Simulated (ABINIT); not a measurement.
# K2S (Fm-3m): G0W0 in ABINIT against the screening cutoff in the self-energy, part 2 of 2

Wanted: the cheapest screening cutoff in the self-energy that holds the gap of K2S (Fm-3m).

ABINIT 10.8.3; PBE and many-body steps on it, plane waves. Known limits of the many-body steps: not at the basis limit; coarse k mesh.

So far. Step 2 (Screening, 2×2×2 mesh, 176 bands, screening to 176.9 eV): Local fields lower ε∞ by 18 %. On a Γ-centred mesh this coarse the value itself is usually too large, while a short band sum pulls it down. Step 5 (2.3 Ha): The gap on the mesh goes from 2.40 eV to 3.72 eV, a correction of +1.32 eV.

## 6. 3.2 Ha

Level of this step: G0W0 on PBE, plane waves, norm-conserving pseudopotentials (ABINIT).

Contents of run.abi:

```
acell 3*1.0 Angstrom
rprim 
  -0.000000000000 3.695500000000 3.695500000000
  3.695500000000 -0.000000000000 3.695500000000
  3.695500000000 3.695500000000 -0.000000000000
ntypat 2
znucl 19 16
natom 3
typat 1 1 2
xred 
  0.250000000000 0.250000000000 0.250000000000
  0.750000000000 0.750000000000 0.750000000000
  0.000000000000 0.000000000000 0.000000000000
pp_dirpath "pseudos"
pseudos "K.upf, S.upf"
ecut 33
ngkpt 2 2 2
nshiftk 1
shiftk 0 0 0
kptopt 1
chksymbreak 0
istwfk *1
occopt 1
irdwfk 1
optdriver 4
nband 176
gwcalctyp 0
ecutsigx 33
symsigma 1
nkptgw 2
kptgw 
  0.5000000000 0.5000000000 0.0000000000
  0.0000000000 0.0000000000 0.0000000000
bdgw 
  11 14
  10 15
ecuteps 3.2
irdscr 1
ppmodel 1
indata_prefix "in"
outdata_prefix "out"
tmpdata_prefix "tmp"
```

Run with:

```sh
$ OMP_NUM_THREADS=1 mpirun -n 4 abinit run.abi > log
```

The program printed:

```text
.Version 10.8.3 of ABINIT. v10.8.2 released Aug 2026.

 Symmetries : space group Fm -3 m (#225); Bravais cF (face-center cubic)
[... echo of the input left out ...]
== DATASET  1 ==================================================================
-   mpi_nproc: 4, omp_nthreads: 1 (-1 if OMP is not activated)

--- !DatasetInfo
iteration_state: {dtset: 1, }
dimensions: {natom: 3, nkpt: 3, mband: 176, nsppol: 1, nspinor: 1, nspden: 1, mpw: 6218, }
cutoff_energies: {ecut:  33.0, pawecutdg:  -1.0, }
[...]
Band     E0 <VxcDFT>   SigX SigC(E0)      Z dSigC/dE  Sig(E)    E-E0       E
[...]
14   7.147  -8.988  -4.067  -3.207   0.834  -0.200  -7.559   1.429   8.576
       15   7.147  -8.988  -4.067  -3.207   0.834  -0.200  -7.559   1.429   8.576

== END DATASET(S) ==============================================================
================================================================================

 -outvars: echo values of variables after computation  --------
           etotal      0.0000000000E+00
            nband         176
             nkpt           3
          spgroup         225
 [... the other variables as echoed above ...]

 Calculation completed.
```

The job ended after 5.1 s (4 MPI ranks of Arm Neoverse V2, shared host; peak memory 0.75 GiB; 20 s of CPU time).

Numbers from this step:

* G0W0 gap on the points computed: 3.798 eV
* starting gap on the mesh: 2.395 eV
* k of the valence top: 0.5, 0.5, 0
* k of the conduction bottom: 0, 0, 0
* least direct G0W0 gap on the computed points: 4.001 eV

Against the run before, the gap moves by +0.082 eV.

## 7. 4.9 Ha

run.abi: that of step 6 with these lines changed.

```diff
@@ -36,3 +36,3 @@
   10 15
-ecuteps 3.2
+ecuteps 4.9
 irdscr 1
```

The program printed:

```text
.Version 10.8.3 of ABINIT. v10.8.2 released Aug 2026.

 Symmetries : space group Fm -3 m (#225); Bravais cF (face-center cubic)
[... echo of the input left out ...]
== DATASET  1 ==================================================================
-   mpi_nproc: 4, omp_nthreads: 1 (-1 if OMP is not activated)

--- !DatasetInfo
iteration_state: {dtset: 1, }
dimensions: {natom: 3, nkpt: 3, mband: 176, nsppol: 1, nspinor: 1, nspden: 1, mpw: 6218, }
cutoff_energies: {ecut:  33.0, pawecutdg:  -1.0, }
[...]
Band     E0 <VxcDFT>   SigX SigC(E0)      Z dSigC/dE  Sig(E)    E-E0       E
[...]
14   7.147  -8.988  -4.067  -3.181   0.833  -0.201  -7.539   1.448   8.596
       15   7.147  -8.988  -4.067  -3.181   0.833  -0.201  -7.539   1.448   8.596

== END DATASET(S) ==============================================================
================================================================================

 -outvars: echo values of variables after computation  --------
           etotal      0.0000000000E+00
            nband         176
             nkpt           3
          spgroup         225
 [... the other variables as echoed above ...]

 Calculation completed.
```

Wall time 10 s (4 MPI ranks); peak memory 0.99 GiB.

Numbers from this step:

| Property | Result |
| --- | --- |
| G0W0 gap on the points computed | 3.859 eV |
| starting gap on the mesh | 2.395 eV |
| k of the valence top | 0.5, 0.5, 0 |
| k of the conduction bottom | 0, 0, 0 |
| least direct G0W0 gap on the computed points | 4.053 eV |

Against the run before, the gap moves by +0.061 eV.

## 8. 6.5 Ha

run.abi: that of step 7 with these lines changed.

```diff
@@ -36,3 +36,3 @@
   10 15
-ecuteps 4.9
+ecuteps 6.5
 irdscr 1
```

The program printed:

```text
.Version 10.8.3 of ABINIT. v10.8.2 released Aug 2026.

 Symmetries : space group Fm -3 m (#225); Bravais cF (face-center cubic)
[... echo of the input left out ...]
== DATASET  1 ==================================================================
-   mpi_nproc: 4, omp_nthreads: 1 (-1 if OMP is not activated)

--- !DatasetInfo
iteration_state: {dtset: 1, }
dimensions: {natom: 3, nkpt: 3, mband: 176, nsppol: 1, nspinor: 1, nspden: 1, mpw: 6218, }
cutoff_energies: {ecut:  33.0, pawecutdg:  -1.0, }
[...]
Band     E0 <VxcDFT>   SigX SigC(E0)      Z dSigC/dE  Sig(E)    E-E0       E
[...]
14   7.147  -8.988  -4.067  -3.178   0.832  -0.202  -7.537   1.450   8.598
       15   7.147  -8.988  -4.067  -3.178   0.832  -0.202  -7.537   1.450   8.598

== END DATASET(S) ==============================================================
================================================================================

 -outvars: echo values of variables after computation  --------
           etotal      0.0000000000E+00
            nband         176
             nkpt           3
          spgroup         225
 [... the other variables as echoed above ...]

 Calculation completed.
```

Elapsed: 20 s, on 4 MPI ranks; peak memory 1.3 GiB; 80 s of CPU time.

Numbers from this step:

* G0W0 gap on the points computed: 3.867 eV
* starting gap on the mesh: 2.395 eV
* k of the valence top: 0.5, 0.5, 0
* k of the conduction bottom: 0, 0, 0
* least direct G0W0 gap on the computed points: 4.057 eV

Against the run before, the gap moves by +0.008 eV.

## 9. Side by side

Times are wall times on 4 MPI ranks of Arm Neoverse V2, shared host, good to a factor of about two. A run's time includes the screening step that it read.

```
   run   mesh  bands  screening cutoff (eV)  DFT gap (eV)  gap on the mesh (eV)  direct (eV)  ε∞ used  time
0.7 Ha  2×2×2    176                     19         2.395                 3.657        3.849     3.52  16 s
1.3 Ha  2×2×2    176                   35.4         2.395                 3.594        3.806     3.52  16 s
2.3 Ha  2×2×2    176                   62.6         2.395                 3.716        3.924     3.52  16 s
3.2 Ha  2×2×2    176                   87.1         2.395                 3.798        4.001     3.52  18 s
4.9 Ha  2×2×2    176                  133.3         2.395                 3.859        4.053     3.52  22 s
6.5 Ha  2×2×2    176                  176.9         2.395                 3.867        4.057     3.52  33 s
```

## 10. Summary of results

```json
{"0.7 Ha": "3.657 eV", "1.3 Ha": "3.594 eV", "2.3 Ha": "3.716 eV", "3.2 Ha": "3.798 eV", "4.9 Ha": "3.859 eV", "6.5 Ha": "3.867 eV", "known limits": "not at the basis limit; coarse k mesh"}
```

The setting moved: screening cutoff in the self-energy. From 0.7 Ha to 6.5 Ha the gap moves by +0.21 eV, for 2.1 times the time, not steadily: it passes through 3.59 eV. It holds to 0.03 eV from 4.9 Ha on. Bands and screening cutoff are coupled, so a series along one setting does not show full convergence. Bands and cutoff are finite, so the gap is not at the basis limit. The miss can reach some tenths of an eV and take either sign; the mesh is an error of its own. In the G0W0 runs levels were corrected at 2 k points alone, so a gap called «on the mesh» is the least over those, and an edge elsewhere would be missed. The 2×2×2 mesh is coarse for this cell, which bears on the long-range parts of exchange and screening.

[Paths, hosts, dates, memory and timing lines, banners, echoed tables and standing remarks are left out of the program output.]

[Logs are printed without paths, hosts, clocks, repeated set-up lines and the standing remarks that a program may print on its own settings, such as how far it seeks lower states.]

[Runs of the session that timed out or met a known fault of the program may be left out.]

[Hosts, paths, dates, database ids (printed as entryN), source tags and the programs' standing remarks are cut or masked in the printed files.]

[G0W0 gaps are taken among the corrected bands and points alone; a level outside them can change the order at an edge.]

[Where the unnamed code stands beside ABINIT at settings called matched, ABINIT's density can come from a denser mesh and the files from another edition; pairs whose starting gaps differed by over 0.03 eV were left out, so agreement reads better than it is.]
